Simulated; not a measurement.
**Charge state −1 of H_O in K2MoO4 (C2/m)**

How does the lattice of K2MoO4 (C2/m) respond to H_O at charge −1, and which states lie at the filling edge? The model is a cell of 56 host atoms with 1 O taken out and 1 H put in.

Main program and level: unnamed code; plane-wave PAW DFT, PBEsol; relaxation and single points of a defect supercell at fixed charge in a uniform background.

### Step 1. Starting point

The cell holds 56 atoms: 16 K, 8 Mo, 31 O and 1 H. Cell: a = 9.638 Å, b = 11.282 Å, c = 13.703 Å, α = 44.1°, β = 91.4°, γ = 81.4°. It derives from K2MoO4 (space group C2/m). Nearest the centre at fractional (0.347, 0.728, 0.414): H29 at 0.00 Å, Mo23 at 1.77 Å, K9 at 2.75 Å, K1 at 2.76 Å, O55 at 2.87 Å, K5 at 2.87 Å, O36 at 2.89 Å, O43 at 2.90 Å. The cell carries charge −1.

Screening for the image-charge correction: ε∞ = (2.71, 2.75, 2.72), ε0 = principal values (5.40, 6.49, 13.84), from a response run on this crystal (DFPT, PBEsol) at that run's own cell.

The cell's shortest repeat is 9.6 Å.

The total moment is held at 2 μB.

### Step 2. Relaxation, PBEsol

Each atom starts 0.05 Å or so off its site in a random direction. Forces are taken at one point at (¼, ¼, ¼). The cell holds 1 electron more than the neutral one, with a uniform background that keeps it neutral on the whole. The moment is locked at 2 μB to get this spin state; other moments, where tried, are runs of their own.

File qm1_M2.relax/input.yaml:

```yaml
crystal:
  lattice:
    - [-3.24276049, 6.0559037, 6.76040207]
    - [9.04886798, 0.0, 6.73828767]
    - [12.29162847, 6.0559037, -0.0221144]
  atoms:
    - { symbol: K, position: [0.13761593, 0.62723073, 0.36238407] }
    - { symbol: K, position: [0.13761593, 0.62723073, 0.86238407] }
    - { symbol: K, position: [0.63761593, 0.12723073, 0.36238407] }
    - { symbol: K, position: [0.63761593, 0.12723073, 0.86238407] }
    - { symbol: K, position: [0.36238407, 0.87276927, 0.13761593] }
    - { symbol: K, position: [0.36238407, 0.87276927, 0.63761593] }
    - { symbol: K, position: [0.86238407, 0.37276927, 0.13761593] }
    - { symbol: K, position: [0.86238407, 0.37276927, 0.63761593] }
    - { symbol: K, position: [0.20372179, 0.04731594, 0.29627821] }
    - { symbol: K, position: [0.20372179, 0.04731594, 0.79627821] }
    - { symbol: K, position: [0.70372179, 0.54731594, 0.29627821] }
    - { symbol: K, position: [0.70372179, 0.54731594, 0.79627821] }
    - { symbol: K, position: [0.29627821, 0.45268406, 0.20372179] }
    - { symbol: K, position: [0.29627821, 0.45268406, 0.70372179] }
    - { symbol: K, position: [0.79627821, 0.95268406, 0.20372179] }
    - { symbol: K, position: [0.79627821, 0.95268406, 0.70372179] }
    - { symbol: Mo, position: [0.47504714, 0.29941831, 0.02495286] }
    - { symbol: Mo, position: [0.47504714, 0.29941831, 0.52495286] }
    - { symbol: Mo, position: [0.97504714, 0.79941831, 0.02495286] }
    - { symbol: Mo, position: [0.97504714, 0.79941831, 0.52495286] }
    - { symbol: Mo, position: [0.02495286, 0.20058169, 0.47504714] }
    - { symbol: Mo, position: [0.02495286, 0.20058169, 0.97504714] }
    - { symbol: Mo, position: [0.52495286, 0.70058169, 0.47504714] }
    - { symbol: Mo, position: [0.52495286, 0.70058169, 0.97504714] }
    - { symbol: O, position: [0.41436176, 0.51096924, 0.34694589] }
    - { symbol: O, position: [0.41436176, 0.51096924, 0.84694589] }
    - { symbol: O, position: [0.91436176, 0.01096924, 0.34694589] }
    - { symbol: O, position: [0.91436176, 0.01096924, 0.84694589] }
    - { symbol: H, position: [0.34694589, 0.72772311, 0.41436176] }
    - { symbol: O, position: [0.34694589, 0.72772311, 0.91436176] }
    - { symbol: O, position: [0.84694589, 0.22772311, 0.41436176] }
    - { symbol: O, position: [0.84694589, 0.22772311, 0.91436176] }
    - { symbol: O, position: [0.08563824, 0.98903076, 0.15305411] }
    - { symbol: O, position: [0.08563824, 0.98903076, 0.65305411] }
    - { symbol: O, position: [0.58563824, 0.48903076, 0.15305411] }
    - { symbol: O, position: [0.58563824, 0.48903076, 0.65305411] }
    - { symbol: O, position: [0.15305411, 0.77227689, 0.08563824] }
    - { symbol: O, position: [0.15305411, 0.77227689, 0.58563824] }
    - { symbol: O, position: [0.65305411, 0.27227689, 0.08563824] }
    - { symbol: O, position: [0.65305411, 0.27227689, 0.58563824] }
    - { symbol: O, position: [0.13656592, 0.22467252, 0.36343408] }
    - { symbol: O, position: [0.13656592, 0.22467252, 0.86343408] }
    - { symbol: O, position: [0.63656592, 0.72467252, 0.36343408] }
    - { symbol: O, position: [0.63656592, 0.72467252, 0.86343408] }
    - { symbol: O, position: [0.36343408, 0.27532748, 0.13656592] }
    - { symbol: O, position: [0.36343408, 0.27532748, 0.63656592] }
    - { symbol: O, position: [0.86343408, 0.77532748, 0.13656592] }
    - { symbol: O, position: [0.86343408, 0.77532748, 0.63656592] }
    - { symbol: O, position: [0.47534799, 0.14239928, 0.02465201] }
    - { symbol: O, position: [0.47534799, 0.14239928, 0.52465201] }
    - { symbol: O, position: [0.97534799, 0.64239928, 0.02465201] }
    - { symbol: O, position: [0.97534799, 0.64239928, 0.52465201] }
    - { symbol: O, position: [0.02465201, 0.35760072, 0.47534799] }
    - { symbol: O, position: [0.02465201, 0.35760072, 0.97534799] }
    - { symbol: O, position: [0.52465201, 0.85760072, 0.47534799] }
    - { symbol: O, position: [0.52465201, 0.85760072, 0.97534799] }
  host:
    repeats: [1, 1, 1]
    atoms:
      - { symbol: K, position: [0.13761593, 0.62723073, 0.36238407] }
      - { symbol: K, position: [0.13761593, 0.62723073, 0.86238407] }
      # ... 54 more atoms of the perfect host
total_charge: -1
basis:
  ecutwfc: 420
  xc_grid: 2
hamiltonian:
  xc: pbesol
kpoints:
  mp_grid: { grid: [1, 1, 1], shift: [0.25, 0.25, 0.25] }
magnetization:
  spin_polarized: true
  initial_magnetization: 2
  spin_locking: { lock_magnetization: hard }
scf:
  occupations: { method: fixed }
  max_iter: 60
output:
  forces: true
  charged_corrections:
    epsilon: [2.71, 2.75, 2.72]
    static_epsilon: [[6.43, 0.0, -0.24], [0.0, 13.84, 0.0], [-0.24, 0.0, 5.46]]
    defect_position: [0.346946, 0.727723, 0.414362]
relax:
  f_tol: 0.02
  max_steps: 80
  random_displacement: { amplitude: 0.05, seed: 4034 }
checkpoint:
  write: "../qm1_M2.relax.run"
  compress: false
  write_wavefunctions: true
  write_every: 100000
```

Command:

```console
> dft run input.yaml --threads 4 --pin off --max-ram 7536MiB --backend cpu --events-out ev --progress --plain --runs-dir out
```

Numbers of over 12 decimals in the logs are rounded to 6 here.

Output:

```text
[... repeated set-up lines and file paths are left out, and long positions are rounded to six places ...]
Engine: dft, aarch64-unknown-linux-gnu
Pseudopotentials: kind: paw
Pseudopotential: K, paw, valence charge 9, recommended cutoff 420 eV (normal), K.paw
Pseudopotential: Mo, paw, valence charge 14, recommended cutoff 420 eV (normal), Mo.paw
Pseudopotential: O, paw, valence charge 6, recommended cutoff 420 eV (normal), O.paw
Pseudopotential: H, paw, valence charge 1, recommended cutoff 420 eV (normal), H.paw
Functional definition: PBEsol
  exchange = pbesol_x
  correlation = pbesol_c
Crystal: 56 atoms, lattice volume = 1005.578 Å³
Basis set: ecut = 420 eV, 19613 PW (Γ), exchange–correlation on 144×160×192 points (8 copies of the dense FFT grid, shifted against one another)
Bands: 279, of which v1, the nominal top of the filled ones, is band 222 counted from 1 (221 counted from 0)
Symmetry: 1 space group operations
k-points: 1
Non-local potential: K, projectors of the file, l = 0: 3, l = 1: 2, l = 2: 2
Non-local potential: Mo, projectors of the file, l = 0: 3, l = 1: 2, l = 2: 2, l = 3: 1
Non-local potential: O, projectors of the file, l = 0: 2, l = 1: 2, l = 2: 1
Non-local potential: H, projectors of the file, l = 0: 2, l = 1: 1
PAW form: soft (Blöchl's): semilocal exchange-correlation on the pseudo side does not see the compensation charge
PAW frozen core: K, regenerated for the run's functional, and the local potential with it (the file was generated under x = pbe(κ = 0.804, μ = 0.219515), c = pbe(β = 0.066725))
PAW frozen core: Mo, regenerated for the run's functional, and the local potential with it (the file was generated under x = pbe(κ = 0.804, μ = 0.219515), c = pbe(β = 0.066725))
PAW frozen core: O, regenerated for the run's functional, and the local potential with it (the file was generated under x = pbe(κ = 0.804, μ = 0.219515), c = pbe(β = 0.066725))
PAW one-centre angular grid: K, 110 points (default); XC on 64 Gauss nodes
PAW one-centre angular grid: Mo, 590 points (default); XC on 64 Gauss nodes
PAW one-centre angular grid: O, 110 points (default); XC on 64 Gauss nodes
PAW one-centre angular grid: H, 110 points (default); XC on 64 Gauss nodes
Initial density: superposition of atomic densities (chi_scale 0.1, normalization cell, long waves kept (reshape's long-wave potential 0.22 eV rms))
Starting moments: Σ|m| = 2 μB on 56 of 56 sites
Initial wavefunctions: pseudopotential atomic-orbital guess
Functional: x = pbesol(κ = 0.804, μ = 0.123457), c = pbesol(β = 0.046)
SCF iter   1: F=—  HF=-80925.781350 eV  |F-HF|=—  |Δ(HF+E_count)|=         —  Δρ=4.98e-2 (↑4.88e-2 ↓4.98e-2)  dr2=2.29e2  dr2_m=1.30e-1  M=2.000 μB ∫|m|=2.029 μB  β_m=0.30  ethr=3.10e-3  ⟨swp⟩=5.0  Hψ=1652  notcnv=0  defer=108
preconditioner: auto → Resta (q_TF=auto, 2.381 Å⁻¹)  ε∞=3.4  [insulator: Δε(μ)=0.173 eV  Ē_g=14.177 eV  n_scr=232 (ndim 8)  ℏωp=21.8 eV  f_vac=0.001  ε∞_Penn≈3.4]
spin=Collinear: Resta preconditioning applied to the charge; magnetization (m = ρ↑ − ρ↓) channel mixes plain (no charge-response kernel on spin).
SCF iter   2: F=—  HF=-80879.231025 eV  |F-HF|=—  |Δ(HF+E_count)|=    4.66e1  Δρ=2.60e-2 (↑2.60e-2 ↓2.57e-2)  dr2=5.18e1  dr2_m=3.51e-1  M=2.000 μB ∫|m|=2.100 μB  β_m=0.40  ethr=3.10e-3  ⟨swp⟩=4.0  Hψ=1059  notcnv=0  defer=109
SCF iter   3: F=—  HF=-80866.554055 eV  |F-HF|=—  |Δ(HF+E_count)|=    1.27e1  Δρ=2.07e-2 (↑2.07e-2 ↓1.07e-2)  dr2=2.00e1  dr2_m=6.30e-1  M=2.000 μB ∫|m|=2.156 μB  β_m=0.41  ethr=3.10e-3  ⟨swp⟩=4.5  Hψ=1256  notcnv=0  defer=105
SCF iter   4: F=—  HF=-80865.957838 eV  |F-HF|=—  |Δ(HF+E_count)|=   5.96e-1  Δρ=1.37e-2 (↑1.37e-2 ↓7.38e-3)  dr2=8.82e0  dr2_m=3.15e-1  M=2.000 μB ∫|m|=2.109 μB  β_m=0.39  ethr=3.10e-3  ⟨swp⟩=3.0  Hψ=780  notcnv=0  defer=107
SCF iter   5: F=—  HF=-80864.906895 eV  |F-HF|=—  |Δ(HF+E_count)|=    1.05e0  Δρ=9.83e-3 (↑9.83e-3 ↓4.21e-3)  dr2=4.30e0  dr2_m=1.89e-1  M=2.000 μB ∫|m|=2.118 μB  β_m=0.57  ethr=1.99e-3  ⟨swp⟩=3.0  Hψ=906  notcnv=0  defer=103
SCF iter   6: F=—  HF=-80864.486585 eV  |F-HF|=—  |Δ(HF+E_count)|=   4.20e-1  Δρ=9.30e-3 (↑9.30e-3 ↓3.17e-3)  dr2=2.47e0  dr2_m=1.70e-1  M=2.000 μB ∫|m|=2.128 μB  β_m=0.50  ethr=9.69e-4  ⟨swp⟩=3.0  Hψ=904  notcnv=0  defer=108
SCF iter   7: F=—  HF=-80864.324639 eV  |F-HF|=—  |Δ(HF+E_count)|=   1.62e-1  Δρ=3.72e-3 (↑3.72e-3 ↓1.85e-3)  dr2=6.67e-1  dr2_m=2.55e-2  M=2.000 μB ∫|m|=2.087 μB  β_m=0.48  ethr=5.57e-4  ⟨swp⟩=5.0  Hψ=734  notcnv=0  defer=103
SCF iter   8: F=—  HF=-80864.353593 eV  |F-HF|=—  |Δ(HF+E_count)|=   2.90e-2  Δρ=7.29e-3 (↑7.29e-3 ↓8.32e-4)  dr2=1.65e0  dr2_m=1.23e-1  M=2.000 μB ∫|m|=2.115 μB  β_m=0.48  ethr=1.50e-4  ⟨swp⟩=4.0  Hψ=644  notcnv=0  defer=109  recentre
SCF iter   9: F=—  HF=-80864.336022 eV  |F-HF|=—  |Δ(HF+E_count)|=   1.76e-2  Δρ=5.12e-3 (↑5.12e-3 ↓7.86e-4)  dr2=6.38e-1  dr2_m=5.89e-2  M=2.000 μB ∫|m|=2.097 μB  β_m=0.47  ethr=1.50e-4  ⟨swp⟩=2.0  Hψ=610  notcnv=0  defer=111
SCF iter  10: F=—  HF=-80864.333577 eV  |F-HF|=—  |Δ(HF+E_count)|=   2.45e-3  Δρ=2.50e-3 (↑2.50e-3 ↓1.00e-3)  dr2=1.75e-1  dr2_m=1.16e-2  M=2.000 μB ∫|m|=2.088 μB  β_m=0.41  ethr=1.44e-4  ⟨swp⟩=2.0  Hψ=548  notcnv=0  defer=105
SCF iter  11: F=—  HF=-80864.332334 eV  |F-HF|=—  |Δ(HF+E_count)|=   1.24e-3  Δρ=3.03e-3 (↑3.03e-3 ↓4.86e-4)  dr2=3.20e-1  dr2_m=2.00e-2  M=2.000 μB ∫|m|=2.095 μB  β_m=0.37  ethr=3.95e-5  ⟨swp⟩=4.0  Hψ=666  notcnv=0  defer=109
SCF iter  12: F=—  HF=-80864.326162 eV  |F-HF|=—  |Δ(HF+E_count)|=   6.17e-3  Δρ=1.29e-3 (↑1.29e-3 ↓2.20e-4)  dr2=4.54e-2  dr2_m=3.74e-3  M=2.000 μB ∫|m|=2.090 μB  β_m=0.39  ethr=3.95e-5  ⟨swp⟩=2.5  Hψ=475  notcnv=0  defer=102
SCF iter  13: F=—  HF=-80864.325154 eV  |F-HF|=—  |Δ(HF+E_count)|=   1.01e-3  Δρ=8.74e-4 (↑8.74e-4 ↓1.30e-4)  dr2=2.19e-2  dr2_m=1.80e-3  M=2.000 μB ∫|m|=2.090 μB  β_m=0.46  ethr=1.02e-5  ⟨swp⟩=3.0  Hψ=474  notcnv=0  defer=103
SCF iter  14: F=—  HF=-80864.324344 eV  |F-HF|=—  |Δ(HF+E_count)|=   8.09e-4  Δρ=1.64e-4 (↑1.64e-4 ↓8.79e-5)  dr2=8.82e-4  dr2_m=6.77e-5  M=2.000 μB ∫|m|=2.089 μB  β_m=0.47  ethr=4.93e-6  ⟨swp⟩=3.0  Hψ=545  notcnv=0  defer=105
SCF iter  15: F=—  HF=-80864.324591 eV  |F-HF|=—  |Δ(HF+E_count)|=   2.46e-4  Δρ=1.60e-4 (↑1.60e-4 ↓4.92e-5)  dr2=7.30e-4  dr2_m=5.29e-5  M=2.000 μB ∫|m|=2.089 μB  β_m=0.44  ethr=1.99e-7  ⟨swp⟩=2.0  Hψ=769  notcnv=0  defer=100
SCF iter  16: F=—  HF=-80864.324605 eV  |F-HF|=—  |Δ(HF+E_count)|=   1.48e-5  Δρ=1.38e-4 (↑1.38e-4 ↓2.77e-5)  dr2=6.36e-4  dr2_m=4.44e-5  M=2.000 μB ∫|m|=2.089 μB  β_m=0.37  ethr=1.64e-7  ⟨swp⟩=2.0  Hψ=644  notcnv=0  defer=100
[...]
SCF iter   4: F=—  HF=-80866.094025 eV  |F-HF|=—  |Δ(HF+E_count)|=   9.96e-4  Δρ=6.27e-4 (↑6.27e-4 ↓3.34e-4)  dr2=1.00e-2  dr2_m=6.73e-4  M=2.000 μB ∫|m|=2.087 μB  β_m=0.11  ethr=3.86e-6  ⟨swp⟩=1.0  Hψ=476  notcnv=0  defer=86
SCF iter   5: F=—  HF=-80866.093750 eV  |F-HF|=—  |Δ(HF+E_count)|=   2.76e-4  Δρ=2.51e-4 (↑2.51e-4 ↓1.48e-4)  dr2=1.53e-3  dr2_m=1.00e-4  M=2.000 μB ∫|m|=2.086 μB  β_m=0.18  ethr=2.26e-6  ⟨swp⟩=1.0  Hψ=476  notcnv=0  defer=82
SCF iter   6: F=—  HF=-80866.093750 eV  |F-HF|=—  |Δ(HF+E_count)|=   8.90e-8  Δρ=1.18e-4 (↑1.18e-4 ↓5.54e-5)  dr2=3.81e-4  dr2_m=2.54e-5  M=2.000 μB ∫|m|=2.086 μB  β_m=0.22  ethr=3.44e-7  ⟨swp⟩=1.5  Hψ=477  notcnv=0  defer=82
SCF iter   7: F=—  HF=-80866.093726 eV  |F-HF|=—  |Δ(HF+E_count)|=   2.39e-5  Δρ=4.06e-5 (↑4.06e-5 ↓3.00e-5)  dr2=4.38e-5  dr2_m=1.98e-6  M=2.000 μB ∫|m|=2.086 μB  β_m=0.27  ethr=8.59e-8  ⟨swp⟩=1.0  Hψ=476  notcnv=0  defer=82
SCF iter   8: F=—  HF=-80866.093945 eV  |F-HF|=—  |Δ(HF+E_count)|=   2.19e-4  Δρ=1.99e-5 (↑1.99e-5 ↓1.26e-5)  dr2=1.02e-5  dr2_m=6.73e-7  M=2.000 μB ∫|m|=2.086 μB  β_m=0.34  ethr=9.87e-9  ⟨swp⟩=3.0  Hψ=892  notcnv=0  defer=82
SCF iter   9: F=—  HF=-80866.093950 eV  |F-HF|=—  |Δ(HF+E_count)|=   4.68e-6  Δρ=1.57e-5 (↑1.57e-5 ↓6.95e-6)  dr2=7.15e-6  dr2_m=4.92e-7  M=2.000 μB ∫|m|=2.086 μB  β_m=0.44  ethr=2.30e-9  ⟨swp⟩=3.0  Hψ=974  notcnv=0  defer=82
SCF iter  10: F=—  HF=-80866.093951 eV  |F-HF|=—  |Δ(HF+E_count)|=   1.37e-6  Δρ=7.23e-6 (↑7.23e-6 ↓2.71e-6)  dr2=1.66e-6  dr2_m=9.99e-8  M=2.000 μB ∫|m|=2.086 μB  β_m=0.41  ethr=1.61e-9  ⟨swp⟩=1.0  Hψ=476  notcnv=0  defer=82
SCF iter  11: F=—  HF=-80866.093951 eV  |F-HF|=—  |Δ(HF+E_count)|=   2.38e-7  Δρ=3.77e-6 (↑3.77e-6 ↓1.18e-6)  dr2=3.99e-7  dr2_m=3.03e-8  M=2.000 μB ∫|m|=2.086 μB  β_m=0.44  ethr=3.74e-10  ⟨swp⟩=2.0  Hψ=572  notcnv=0  defer=82
SCF iter  12: F=—  HF=-80866.093951 eV  |F-HF|=—  |Δ(HF+E_count)|=   3.95e-8  Δρ=1.84e-6 (↑1.84e-6 ↓7.46e-7)  dr2=1.04e-7  dr2_m=6.61e-9  M=2.000 μB ∫|m|=2.086 μB  β_m=0.48  ethr=8.98e-11  ⟨swp⟩=1.5  Hψ=500  notcnv=0  defer=82
iter 13 did not close the SCF: its close was put off for a magnetic moment that had not settled (scf_convergence_deferred on its scf_iter line)
SCF iter  13: F=-80866.093951 eV  HF=-80866.093951 eV  |F-HF|=3.53e-8  |Δ(HF+E_count)|=   1.99e-8  Δρ=1.33e-6 (↑1.33e-6 ↓5.29e-7)  dr2=5.65e-8  dr2_m=3.33e-9  M=2.000 μB ∫|m|=2.086 μB  β_m=0.46  ethr=2.25e-11  ⟨swp⟩=2.5  Hψ=1074  notcnv=0
SCF iter  14: F=-80866.093951 eV  HF=-80866.093951 eV  |F-HF|=5.85e-9  |Δ(HF+E_count)|=   6.74e-9  Δρ=6.12e-7 (↑6.12e-7 ↓2.90e-7)  dr2=1.24e-8  dr2_m=6.65e-10  M=2.000 μB ∫|m|=2.086 μB  ethr=1.27e-11  ⟨swp⟩=2.0  Hψ=1093  notcnv=0
SCF 14 converged in 14 iterations: F = -80866.093951 eV  dr2 = 1.24e-8
relax step  14: F+E_penalty+E_count = -80866.09395118 eV  Δ(F+E_penalty+E_count) = -3.046e-4 eV  max|allowed force component| = 1.487e-2 eV/Å  Δτ_max = 0.0203 Å  (14 SCF iters, accepted)
NSCF: frozen V_eff on 1 k-points
the band table was solved once a step of the walk had ended and its energy, with any forces and stress, was formed, with the checks that follow a solve (2301 applications of the Hamiltonian). They found nothing against the state; [...]
SCF converged after 14 iterations
Stability checked in part: among states of this total moment the steps that led to this state did not find it unstable. No probe was made; neither looks for a lower state of another moment (fixed_total_moment; see scf.lower_state_search)
Magnetization: 2.0000 μB (223.0000 up, 221.0000 down)
Absolute magnetization: 2.0935 μB (∫|ρ↑−ρ↓|, with the PAW one-centre terms)
Spin contamination: 0.0049 ħ² per cell (⟨S²⟩ above its minimum at these occupations)
Per-site moments (μB) at R_I (Å): [(0.000505345, 1.101030), (0.000517155, 1.108197), (0.00136224, 1.087786), [... 53 left out ...]
Free energy (F): -80866.093951 eV
Harris-Foulkes:  -80866.093951 eV  (|F-HF|=5.85e-9)
Internal energy: -80866.093951 eV  (E = F + TS)
E sigma→0 (E₀):  -80866.093951 eV
Fermi energy:    7.794254 (↑ 7.794254, ↓ 3.998751) eV
--- Per-component energies (eV) ---
  E_band       = -4212.681556
  E_kinetic    = 12995.984472
  E_local      = -35922.319662  (includes V_loc(G=0)·N_el)
  E_nonlocal   = 2862.427905
  E_hartree    = 12960.005186
  E_xc         = -5855.545696
  E_vxc        = -7344.924332  (∫ρ·V_xc dr)
  E_paw        = -42050.030673  (= ΣΔE_a)
  E_vpaw       = -2723.936303  (= ΣTr[D̂ρ^β])
  E_aug_tail   = 0.074939  (compensation charges beyond the density's cutoff)
  E_ewald      = -25861.184904
  E_core_change = 4.494482  (= ΣΔE_core)
  E_smearing   = -0.000000  (= −TS)
  E_closure    = 0.000000  (closes the sum)
  E_deformation_potential = -13.003321  (in the stress; not in F)
  Σ components = -80866.093951   (vs F -80866.093951, Δ=0.00e0)
--- Forces (eV/Å), atoms counted from 1 ---
  atom   1  K      0.00024624     0.00109763    -0.00121632
  atom   2  K     -0.00165656     0.00083977    -0.00036589
  [... 2 atoms left out ...]
  atom   5  K     -0.00050458    -0.00054691     0.00194029
  [... 3 atoms left out ...]
  atom   9  K     -0.00063800    -0.00174997     0.00131038
  [... 4 atoms left out ...]
  atom  14  K      0.00237555    -0.00045059     0.00013389
  [... 8 atoms left out ...]
  atom  23  Mo     0.01075430    -0.00659940    -0.00365401
  [... 5 atoms left out ...]
  atom  29  H     -0.00324013    -0.00666325    -0.00356503
  [... 3 atoms left out ...]
  atom  33  O      0.00066505    -0.01486781     0.00714555
  [... 2 atoms left out ...]
  atom  36  O      0.00075580     0.00909567    -0.00712214
  [... 6 atoms left out ...]
  atom  43  O     -0.00753100    -0.00014455     0.00757387
  [... 11 atoms left out ...]
  atom  55  O     -0.00309744     0.00350742     0.00156792
  [... 1 atom left out ...]
  max |Σ_I F_I| component: 4.63e-5 eV/Å
--- Charged-cell corrections in eV (Makov–Payne, q = -1.000 e, ε = [[6.430, 0.000, -0.240], [0.000, 13.840, 0.000], [-0.240, 0.000, 5.460]]) ---
  F (periodic)     = -80866.093951  (uncorrected; the corrections below are reported, never added to it)
  E_corr1          = +0.250368  (monopole, q²α_M/2ε̄L, of the cell on which ε is isotropic)
  F Makov-Payne    = -80865.843583  (F + E_corr1; no measured alignment; for a localised charge, not one spread in a band: unchecked)
  no potential alignment in this run, which stands beside a crystal: run the host's input off dft write-host-input, and read the two finished runs by dft place-levels (neither reads a slab, a wire or a sheet, whose cell leaves a vacuum)
--- Band table (eV) ---
  k-point 0 ↑: bands = ["-56.7184", "-56.7153", "-56.7143", "-56.6944", [... 271 left out ...] "11.9295", "11.9371", "11.9776", "12.0456"]
  k-point 0 ↓: bands = ["-56.7049", "-56.6906", "-56.6811", "-56.6575", [... 271 left out ...] "11.9480", "11.9587", "11.9988", "12.0708"]
--- Relaxed structure (14 steps of the walk, 13 accepted, 0 SCFs on fresh bases) ---
  F+E_penalty+E_count = -80866.09395118 eV   max|allowed force component| = 1.487e-2 eV/Å
  atoms:
    - { symbol: K, position: [0.131583, 0.629557, 0.356633] }
    - { symbol: K, position: [0.139266, 0.625629, 0.862287] }
    [... 2 atoms left out ...]
    - { symbol: K, position: [0.377433, 0.868208, 0.142443] }
    [... 3 atoms left out ...]
    - { symbol: K, position: [0.216706, 0.043269, 0.304885] }
    [... 4 atoms left out ...]
    - { symbol: K, position: [0.313438, 0.448206, 0.710070] }
    [... 8 atoms left out ...]
    - { symbol: Mo, position: [0.530413, 0.702975, 0.474411] }
    [... 5 atoms left out ...]
    - { symbol: H, position: [0.355444, 0.745731, 0.400763] }
    [... 3 atoms left out ...]
    - { symbol: O, position: [0.106635, 0.986403, 0.157926] }
    [... 2 atoms left out ...]
    - { symbol: O, position: [0.600274, 0.488409, 0.658342] }
    [... 6 atoms left out ...]
    - { symbol: O, position: [0.616046, 0.732579, 0.342681] }
    [... 11 atoms left out ...]
    - { symbol: O, position: [0.495337, 0.876750, 0.463345] }
    [... 1 atom left out ...]
```

Wall time 8 min (4 threads of Arm Neoverse V2, shared host); peak memory 3.2 GiB.

(Continued in part 2 of 2.)

[Logs are printed without paths, hosts, clocks, repeated set-up lines and the standing remarks that a program may print on its own settings, such as how far it seeks lower states.]

[Hosts, paths, dates, database ids (printed as entryN), source tags and the programs' standing remarks are cut or masked in the printed files.]

[A defect's name tells the site on which it was built; relaxed atoms can leave that site.]

[For some hosts the program warned that the k-mesh of the response run may be too coarse for force constants and the static dielectric constant; such warnings are not shown here.]
